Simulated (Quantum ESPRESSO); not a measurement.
# Band extrema and thermoelectric coefficients of Rb2Te, part 4 of 5

How do electrons and holes move in Rb2Te? Find the band edges, their curvature and the transport coefficients against doping.

Quantum ESPRESSO 7.5; DFT LDA, scalar-relativistic, plane waves, GBRV ultrasoft pseudopotentials.

So far, gap on the ground-state mesh (eV): step 2 (a first look on a coarse mesh) 1.65; step 3 (relaxing the structure) 1.81. The relaxed cell has a = 8.261 Å (conventional setting).

## 5. Bands over the whole zone

Transport needs the bands over the whole zone. They are solved at fixed density on 12×12×12 points, with empty bands.

nscf.in reads:

```
 &control
  verbosity = 'high'
    calculation='nscf',
    prefix='x',
    outdir='./tmp',
    pseudo_dir='./pseudo',
 /
 &system
  nbnd = 21
    ibrav=0,
    nat=3,
    ntyp=2,
    ecutwfc=40.0,
    ecutrho=240.0,
    occupations='fixed',
 /
 &electrons
  diago_full_acc = .true.
  diago_thr_init = 1.0d-9
    conv_thr=1.0d-12,
    mixing_beta=0.7,
    electron_maxstep=100,
 /
ATOMIC_SPECIES
 Rb     85.4678  Rb.upf
 Te    127.6000  Te.upf
CELL_PARAMETERS angstrom
     0.000000000    4.130512670    4.130512670
     4.130512670    0.000000000    4.130512670
     4.130512670    4.130512670    0.000000000
ATOMIC_POSITIONS crystal
 Rb     0.250000000   0.250000000   0.250000000
 Rb     0.750000000   0.750000000   0.750000000
 Te     0.000000000   0.000000000   0.000000000
K_POINTS automatic
 12 12 12 0 0 0
```

Started as:

```
$ OMP_NUM_THREADS=1 mpirun -n 4 pw.x -nk 4 -in nscf.in > nscf.out
```

Log:

```text
[banner, memory and clock lines left out]
Program PWSCF v.7.5

     Atomic positions and unit cell read from directory:
     ./tmp/x.save/

     Message from routine setup:
     using ibrav=0 with symmetry is DISCOURAGED, use correct ibrav instead

     G-vector sticks info

     bravais-lattice index     =            0
     lattice parameter (alat)  =      11.0387  a.u.
     unit-cell volume          =     951.1269 (a.u.)^3
     number of atoms/cell      =            3
     number of atomic types    =            2
     number of electrons       =        24.00
     number of Kohn-Sham states=           21
     kinetic-energy cutoff     =      40.0000  Ry
     charge density cutoff     =     240.0000  Ry
     Exchange-correlation= SLA  PZ   NOGX NOGC
                           (   1   1   0   0   0   0   0)

     celldm(1)=  11.038697  celldm(2)=   0.000000  celldm(3)=   0.000000
     celldm(4)=   0.000000  celldm(5)=   0.000000  celldm(6)=   0.000000

     crystal axes: (cart. coord. in units of alat)
               a(1) = (   0.000000   0.707107   0.707107 )
               a(2) = (   0.707107   0.000000   0.707107 )
               a(3) = (   0.707107   0.707107   0.000000 )

     reciprocal axes: (cart. coord. in units 2 pi/alat)
               b(1) = ( -0.707107  0.707107  0.707107 )
               b(2) = (  0.707107 -0.707107  0.707107 )
               b(3) = (  0.707107  0.707107 -0.707107 )

     PseudoPot. # 1 for Rb read from file:
     ./pseudo/Rb.upf
     Pseudo is Ultrasoft + core correction, Zval =  9.0
     Using radial grid of  881 points,  6 beta functions with:
                l(1) =   0
                l(2) =   0
                l(3) =   1
                l(4) =   1
                l(5) =   2
                l(6) =   2
     Q(r) pseudized with  8 coefficients,  rinner =    1.900   1.900   1.900
                                                       1.900   1.900

     PseudoPot. # 2 for Te read from file:
     ./pseudo/Te.upf
     Pseudo is Ultrasoft + core correction, Zval =  6.0
     Using radial grid of  891 points,  5 beta functions with:
                l(1) =   0
                l(2) =   0
                l(3) =   1
                l(4) =   1
                l(5) =   2
     Q(r) pseudized with  6 coefficients,  rinner =    1.800   1.800   1.800
                                                       1.800   1.800

     atomic species   valence    mass     pseudopotential
     Rb                9.00    85.46780     Rb( 1.00)
     Te                6.00   127.60000     Te( 1.00)

     48 Sym. Ops., with inversion, found

   Cartesian axes

     site n.     atom                  positions (alat units)
         1        Rb     tau(   1) = (   0.3535534   0.3535534   0.3535534  )
         2        Rb     tau(   2) = (   1.0606602   1.0606602   1.0606602  )
         3        Te     tau(   3) = (   0.0000000   0.0000000   0.0000000  )

   Crystallographic axes

     site n.     atom                  positions (cryst. coord.)
         1        Rb     tau(   1) = (  0.2500000  0.2500000  0.2500000  )
         2        Rb     tau(   2) = (  0.7500000  0.7500000  0.7500000  )
         3        Te     tau(   3) = (  0.0000000  0.0000000  0.0000000  )

     number of k points=    72
                       cart. coord. in units 2pi/alat
        k(    1) = (   0.0000000   0.0000000   0.0000000), wk =   0.0011574
        k(    2) = (   0.0589256   0.0589256  -0.0589256), wk =   0.0092593
        k(    3) = (   0.1178511   0.1178511  -0.1178511), wk =   0.0092593
        k(    4) = (   0.1767767   0.1767767  -0.1767767), wk =   0.0092593
        k(    5) = (   0.2357023   0.2357023  -0.2357023), wk =   0.0092593
        k(    6) = (   0.2946278   0.2946278  -0.2946278), wk =   0.0092593
        [...]

                       cryst. coord.
        k(    1) = (   0.0000000   0.0000000   0.0000000), wk =   0.0011574
        k(    2) = (   0.0000000   0.0000000   0.0833333), wk =   0.0092593
        k(    3) = (   0.0000000   0.0000000   0.1666667), wk =   0.0092593
        k(    4) = (   0.0000000   0.0000000   0.2500000), wk =   0.0092593
        k(    5) = (   0.0000000   0.0000000   0.3333333), wk =   0.0092593
        k(    6) = (  -0.0000000  -0.0000000   0.4166667), wk =   0.0092593
        [...]

     Dense  grid:    59679 G-vectors     FFT dimensions: (  60,  60,  60)

     Smooth grid:    32647 G-vectors     FFT dimensions: (  45,  45,  45)

     Dynamical RAM for                 wfc:       1.30 MB

     Dynamical RAM for     wfc (w. buffer):       1.30 MB

     Dynamical RAM for           str. fact:       1.82 MB

     Dynamical RAM for           local pot:       0.00 MB

     Dynamical RAM for          nlocal pot:       3.04 MB

     Dynamical RAM for                qrad:       2.49 MB

     Dynamical RAM for          rho,v,vnew:       7.68 MB

     Dynamical RAM for           G-vectors:       3.66 MB

     Dynamical RAM for          h,s,v(r/c):       0.08 MB

     Dynamical RAM for          <psi|beta>:       0.02 MB

     Dynamical RAM for                 psi:       2.60 MB

     Dynamical RAM for                hpsi:       2.60 MB

     Dynamical RAM for                spsi:       2.60 MB

     Dynamical RAM for      wfcinit/wfcrot:       2.61 MB

     Dynamical RAM for           addusdens:      43.48 MB

     The potential is recalculated from file :
     ./tmp/x.save/charge-density

     negative rho (up, down):  1.261E-01 0.000E+00
     Starting wfcs are   24 randomized atomic wfcs

     Band Structure Calculation
     Davidson diagonalization with overlap

     Computing kpt #:     1  of    18 on this pool

     Computing kpt #:     2  of    18 on this pool

     Computing kpt #:     3  of    18 on this pool

     Computing kpt #:     4  of    18 on this pool

     Computing kpt #:     5  of    18 on this pool

     Computing kpt #:     6  of    18 on this pool

     Computing kpt #:     7  of    18 on this pool

     Computing kpt #:     8  of    18 on this pool

     Computing kpt #:     9  of    18 on this pool

     Computing kpt #:    10  of    18 on this pool

     Computing kpt #:    11  of    18 on this pool

     Computing kpt #:    12  of    18 on this pool

     Computing kpt #:    13  of    18 on this pool

     Computing kpt #:    14  of    18 on this pool

     Computing kpt #:    15  of    18 on this pool

     Computing kpt #:    16  of    18 on this pool

     Computing kpt #:    17  of    18 on this pool

     Computing kpt #:    18  of    18 on this pool

     ethr =  1.00E-09,  avg # of iterations = 36.7

     End of band structure calculation

          k = 0.0000 0.0000 0.0000 (  4015 PWs)   bands (ev):

   -23.5937 -23.5345  -7.8343  -7.8343  -7.8343  -7.5850  -7.5850  -7.5850
    -6.1014   2.3213   2.3213   2.3213   4.4497   6.8348   6.8348   9.1492
     9.1492   9.1492   9.5597   9.5597   9.5597

          k = 0.0589 0.0589-0.0589 (  4035 PWs)   bands (ev):

   -23.5926 -23.5355  -7.8333  -7.8308  -7.8308  -7.6065  -7.5900  -7.5900
    -6.0752   2.2634   2.3333   2.3333   4.6077   6.8504   6.8504   8.9047
     9.1685   9.1685   9.4237   9.5342   9.5342

          k = 0.1179 0.1179-0.1179 (  4047 PWs)   bands (ev):

   -23.5895 -23.5383  -7.8331  -7.8203  -7.8203  -7.6586  -7.6043  -7.6043
    -6.0077   2.1431   2.3665   2.3665   5.0073   6.8993   6.8993   8.4643
     9.0031   9.1708   9.1708   9.4991   9.4991

          k = 0.1768 0.1768-0.1768 (  4050 PWs)   bands (ev):

   -23.5847 -23.5429  -7.8440  -7.8032  -7.8032  -7.7109  -7.6266  -7.6266
    -5.9238   2.0367   2.4127   2.4127   5.5020   6.9844   6.9844   7.9999
     8.6171   9.0838   9.0838   9.4724   9.4724

     [... levels at further points cut ...]
          k =-0.7071 0.3536 0.0000 (  4056 PWs)   bands (ev):

   -23.5632 -23.5632  -8.1220  -7.9340  -7.7298  -7.7298  -7.5270  -7.5232
    -5.7204   2.1462   2.1462   2.6320   5.5982   7.1888   7.1888   8.0564
     8.6828   8.6828   9.5335   9.7384  10.8169

     highest occupied, lowest unoccupied level (ev):     2.6417    4.4497

     XML data file, pseudopotentials, collected wavefunctions
```

Run time: 18 s. Hardware: 4 MPI ranks of Intel Xeon Platinum 8488C (Sapphire Rapids), shared host; peak memory 0.11 GiB; 69 s of CPU time.

This step gave:

```yaml
gap_on_the_band_mesh: 1.808 eV
```

## 6. Bands along a path

Eigenvalues along a path through the zone show the dispersion between the points of the mesh.

A path through the symmetry points, for the eye.

bands.in, as its differences from nscf.in of step 5:

```diff
@@ -2,3 +2,3 @@
   verbosity = 'high'
-    calculation='nscf',
+    calculation='bands',
     prefix='x',
@@ -34,3 +34,12 @@
  Te     0.000000000   0.000000000   0.000000000
-K_POINTS automatic
- 12 12 12 0 0 0
+K_POINTS crystal
+ 50
+   0.000000000  0.000000000  0.000000000 1
+   0.062500000  0.000000000  0.062500000 1
+   0.125000000  0.000000000  0.125000000 1
+   0.187500000  0.000000000  0.187500000 1
+   0.250000000  0.000000000  0.250000000 1
+   0.312500000  0.000000000  0.312500000 1
+   0.375000000  0.000000000  0.375000000 1
+   0.437500000  0.000000000  0.437500000 1
+      [... 42 more points cut here ...]
```

Started as:

```
$ OMP_NUM_THREADS=1 mpirun -n 4 pw.x -nk 4 -in bands.in > bands.out
```

Log:

```text
[banner, memory and clock lines left out]
Program PWSCF v.7.5

     Atomic positions and unit cell read from directory:
     ./tmp/x.save/

     Message from routine setup:
     using ibrav=0 with symmetry is DISCOURAGED, use correct ibrav instead

     G-vector sticks info

     bravais-lattice index     =            0
     lattice parameter (alat)  =      11.0387  a.u.
     unit-cell volume          =     951.1269 (a.u.)^3
     number of atoms/cell      =            3
     number of atomic types    =            2
     number of electrons       =        24.00
     number of Kohn-Sham states=           21
     kinetic-energy cutoff     =      40.0000  Ry
     charge density cutoff     =     240.0000  Ry
     Exchange-correlation= SLA  PZ   NOGX NOGC
                           (   1   1   0   0   0   0   0)

     celldm(1)=  11.038697  celldm(2)=   0.000000  celldm(3)=   0.000000
     celldm(4)=   0.000000  celldm(5)=   0.000000  celldm(6)=   0.000000

     crystal axes: (cart. coord. in units of alat)
               a(1) = (   0.000000   0.707107   0.707107 )
               a(2) = (   0.707107   0.000000   0.707107 )
               a(3) = (   0.707107   0.707107   0.000000 )

     reciprocal axes: (cart. coord. in units 2 pi/alat)
               b(1) = ( -0.707107  0.707107  0.707107 )
               b(2) = (  0.707107 -0.707107  0.707107 )
               b(3) = (  0.707107  0.707107 -0.707107 )

     PseudoPot. # 1 for Rb read from file:
     ./pseudo/Rb.upf
     Pseudo is Ultrasoft + core correction, Zval =  9.0
     Using radial grid of  881 points,  6 beta functions with:
                l(1) =   0
                l(2) =   0
                l(3) =   1
                l(4) =   1
                l(5) =   2
                l(6) =   2
     Q(r) pseudized with  8 coefficients,  rinner =    1.900   1.900   1.900
                                                       1.900   1.900

     PseudoPot. # 2 for Te read from file:
     ./pseudo/Te.upf
     Pseudo is Ultrasoft + core correction, Zval =  6.0
     Using radial grid of  891 points,  5 beta functions with:
                l(1) =   0
                l(2) =   0
                l(3) =   1
                l(4) =   1
                l(5) =   2
     Q(r) pseudized with  6 coefficients,  rinner =    1.800   1.800   1.800
                                                       1.800   1.800

     atomic species   valence    mass     pseudopotential
     Rb                9.00    85.46780     Rb( 1.00)
     Te                6.00   127.60000     Te( 1.00)

     48 Sym. Ops., with inversion, found

   Cartesian axes

     site n.     atom                  positions (alat units)
         1        Rb     tau(   1) = (   0.3535534   0.3535534   0.3535534  )
         2        Rb     tau(   2) = (   1.0606602   1.0606602   1.0606602  )
         3        Te     tau(   3) = (   0.0000000   0.0000000   0.0000000  )

   Crystallographic axes

     site n.     atom                  positions (cryst. coord.)
         1        Rb     tau(   1) = (  0.2500000  0.2500000  0.2500000  )
         2        Rb     tau(   2) = (  0.7500000  0.7500000  0.7500000  )
         3        Te     tau(   3) = (  0.0000000  0.0000000  0.0000000  )

     number of k points=    50
                       cart. coord. in units 2pi/alat
        k(    1) = (   0.0000000   0.0000000   0.0000000), wk =   0.0400000
        k(    2) = (   0.0000000   0.0883883   0.0000000), wk =   0.0400000
        k(    3) = (   0.0000000   0.1767767   0.0000000), wk =   0.0400000
        k(    4) = (  -0.0000000   0.2651650   0.0000000), wk =   0.0400000
        k(    5) = (   0.0000000   0.3535534   0.0000000), wk =   0.0400000
        k(    6) = (   0.0000000   0.4419417  -0.0000000), wk =   0.0400000
        [...]

                       cryst. coord.
        k(    1) = (   0.0000000   0.0000000   0.0000000), wk =   0.0400000
        k(    2) = (   0.0625000   0.0000000   0.0625000), wk =   0.0400000
        k(    3) = (   0.1250000   0.0000000   0.1250000), wk =   0.0400000
        k(    4) = (   0.1875000   0.0000000   0.1875000), wk =   0.0400000
        k(    5) = (   0.2500000   0.0000000   0.2500000), wk =   0.0400000
        k(    6) = (   0.3125000   0.0000000   0.3125000), wk =   0.0400000
        [...]

     Dense  grid:    59679 G-vectors     FFT dimensions: (  60,  60,  60)

     Smooth grid:    32647 G-vectors     FFT dimensions: (  45,  45,  45)

     Dynamical RAM for                 wfc:       1.30 MB

     Dynamical RAM for     wfc (w. buffer):       1.30 MB

     Dynamical RAM for           str. fact:       1.82 MB

     Dynamical RAM for           local pot:       0.00 MB

     Dynamical RAM for          nlocal pot:       3.04 MB

     Dynamical RAM for                qrad:       2.49 MB

     Dynamical RAM for          rho,v,vnew:       7.68 MB

     Dynamical RAM for           G-vectors:       3.66 MB

     Dynamical RAM for          h,s,v(r/c):       0.08 MB

     Dynamical RAM for          <psi|beta>:       0.02 MB

     Dynamical RAM for                 psi:       2.60 MB

     Dynamical RAM for                hpsi:       2.60 MB

     Dynamical RAM for                spsi:       2.60 MB

     Dynamical RAM for      wfcinit/wfcrot:       2.61 MB

     Dynamical RAM for           addusdens:      43.48 MB

     The potential is recalculated from file :
     ./tmp/x.save/charge-density

     negative rho (up, down):  1.261E-01 0.000E+00
     Starting wfcs are   24 randomized atomic wfcs

     Band Structure Calculation
     Davidson diagonalization with overlap

     Computing kpt #:     1  of    13 on this pool

     Computing kpt #:     2  of    13 on this pool

     Computing kpt #:     3  of    13 on this pool

     Computing kpt #:     4  of    13 on this pool

     Computing kpt #:     5  of    13 on this pool

     Computing kpt #:     6  of    13 on this pool

     Computing kpt #:     7  of    13 on this pool

     Computing kpt #:     8  of    13 on this pool

     Computing kpt #:     9  of    13 on this pool

     Computing kpt #:    10  of    13 on this pool

     Computing kpt #:    11  of    13 on this pool

     Computing kpt #:    12  of    13 on this pool

     Computing kpt #:    13  of    13 on this pool

     ethr =  1.00E-09,  avg # of iterations = 35.3

     End of band structure calculation

          k = 0.0000 0.0000 0.0000 (  4015 PWs)   bands (ev):

   -23.5937 -23.5345  -7.8343  -7.8343  -7.8343  -7.5850  -7.5850  -7.5850
    -6.1014   2.3213   2.3213   2.3213   4.4497   6.8348   6.8348   9.1492
     9.1492   9.1492   9.5597   9.5597   9.5597

          k = 0.0000 0.0884 0.0000 (  4035 PWs)   bands (ev):

   -23.5929 -23.5353  -7.8372  -7.8372  -7.8225  -7.6121  -7.5834  -7.5834
    -6.0816   2.2695   2.3339   2.3339   4.5703   6.8277   6.8621   9.0727
     9.1040   9.1040   9.3585   9.5982   9.5982

          k = 0.0000 0.1768 0.0000 (  4047 PWs)   bands (ev):

   -23.5906 -23.5373  -7.8452  -7.8452  -7.7885  -7.6852  -7.5787  -7.5787
    -6.0287   2.1464   2.3697   2.3697   4.8947   6.7780   6.9428   8.8665
     8.9557   9.0138   9.0138   9.6629   9.6629

          k =-0.0000 0.2652 0.0000 (  4056 PWs)   bands (ev):

   -23.5873 -23.5404  -7.8571  -7.8571  -7.7861  -7.7371  -7.5716  -7.5716
    -5.9580   2.0071   2.4229   2.4229   5.3460   6.6457   7.0739   8.2709
     8.9305   8.9305   8.9795   9.6917   9.6917

     [... levels at further points cut ...]
          k = 0.0000 0.7071 0.0000 (  4088 PWs)   bands (ev):

   -23.5729 -23.5533  -8.1452  -7.9066  -7.9066  -7.5420  -7.5420  -7.5081
    -5.7259   1.7002   2.6417   2.6417   5.4342   6.5069   7.9086   8.5252
     8.9395   8.9395   9.3787   9.3787   9.4561

     XML data file, pseudopotentials, collected wavefunctions
```

The job ended after 13 s (4 MPI ranks; peak memory 0.11 GiB).

The electronic bands at the labelled points (eV, zero at the Fermi or highest occupied level of the dense run; v1 is the highest filled band, c1 the lowest empty one):

```csv
point,v3,v2,v1,c1,c2,c3,c4
Γ,-0.32,-0.32,-0.32,1.81,4.19,4.19,6.51
halfway,-0.76,-0.16,-0.16,3.14,3.89,4.61,5.05
X,-0.94,0.00,0.00,2.79,3.87,5.27,5.88
halfway,-0.88,-0.07,-0.01,2.84,3.96,5.31,5.61
U,-0.70,-0.25,-0.04,2.97,4.17,5.27,5.41
jump to K,-0.70,-0.25,-0.04,2.97,4.17,5.27,5.41
halfway,-0.63,-0.23,-0.21,3.21,4.21,4.36,5.50
Γ,-0.32,-0.32,-0.32,1.81,4.19,4.19,6.51
halfway,-0.60,-0.23,-0.23,2.86,4.34,4.34,5.36
L,-0.70,-0.13,-0.13,3.85,4.05,4.61,4.61
halfway,-0.59,-0.33,-0.08,3.32,4.29,4.85,4.89
W,-0.49,-0.49,-0.01,2.96,4.55,4.55,5.42
halfway,-0.81,-0.15,-0.01,2.87,4.06,5.16,5.66
X,-0.94,0.00,0.00,2.79,3.87,5.27,5.88
```

On this path the gap is indirect, 1.81 eV, with the valence top at X and the conduction bottom at Γ. The least direct gap is 2.13 eV.

[end of part 4 of 5]

[Launcher and loader lines and one remark on files are left out of these logs.]

[Logs are printed without paths, hosts, clocks, repeated set-up lines and the standing remarks that a program may print on its own settings, such as how far it seeks lower states.]

[Hosts, paths, dates, database ids (printed as entryN), source tags and the programs' standing remarks are cut or masked in the printed files.]
